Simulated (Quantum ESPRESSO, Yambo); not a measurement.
Two runs on TlBr (Pm-3m).

```xyz
2
Lattice="3.9800 0.0000 0.0000 0.0000 3.9800 0.0000 0.0000 0.0000 3.9800" Properties=species:S:1:pos:R:3 pbc="T T T"
Tl    0.0000    0.0000    0.0000
Br    1.9900    1.9900    1.9900
```

The cell and positions come from the Crystallography Open Database and are kept as given unless a step says otherwise. Spin-orbit coupling is left out unless a run names it.

The first (Yambo, G0W0 on PBE, norm-conserving files, 4×4×4 mesh, 175 bands, screening to 142.9 eV, Godby-Needs plasmon pole) moved the gap on the mesh from 1.86 eV to 2.84 eV.

What gap does the second give (Yambo, one-shot COHSEX on PBE, norm-conserving files, 4×4×4 mesh, 175 bands, screening to 142.9 eV, static)?

3.99 eV, that is +1.14 eV from the first. The static limit lacks the factor Z and usually overshoots.

In the one-shot COHSEX run levels were corrected at 2 k points alone, so a gap called «on the mesh» is the least over those, and an edge elsewhere would be missed.

The 4×4×4 mesh is coarse for this cell, which bears on the long-range parts of exchange and screening.

Measured cost of this study's runs, whether or not they are used above (PBE, TlBr, 2 atoms, cutoff 54 Ry), all on 4 MPI ranks of Arm Neoverse N1, shared host:

| program | run | k-mesh | bands | wall time |
| --- | --- | --- | --- | --- |
| Quantum ESPRESSO's pw.x | SCF | 6×6×6 | – | 6.6 s |
| Quantum ESPRESSO's pw.x | states at fixed density | 4×4×4 | 414 | 94 s |

Each time is that of one step. Some steps read the files of earlier runs, which need not all be listed here.

[Paths, hosts, dates, memory and timing lines, banners, echoed tables and standing remarks are left out of the program output.]

[Logs are printed without paths, hosts, clocks, repeated set-up lines and the standing remarks that a program may print on its own settings, such as how far it seeks lower states.]

[Runs of the session that timed out or met a known fault of the program may be left out.]

[Hosts, paths, dates, database ids (printed as entryN), source tags and the programs' standing remarks are cut or masked in the printed files.]

[This study's Quantum ESPRESSO runs used version 7.5.]
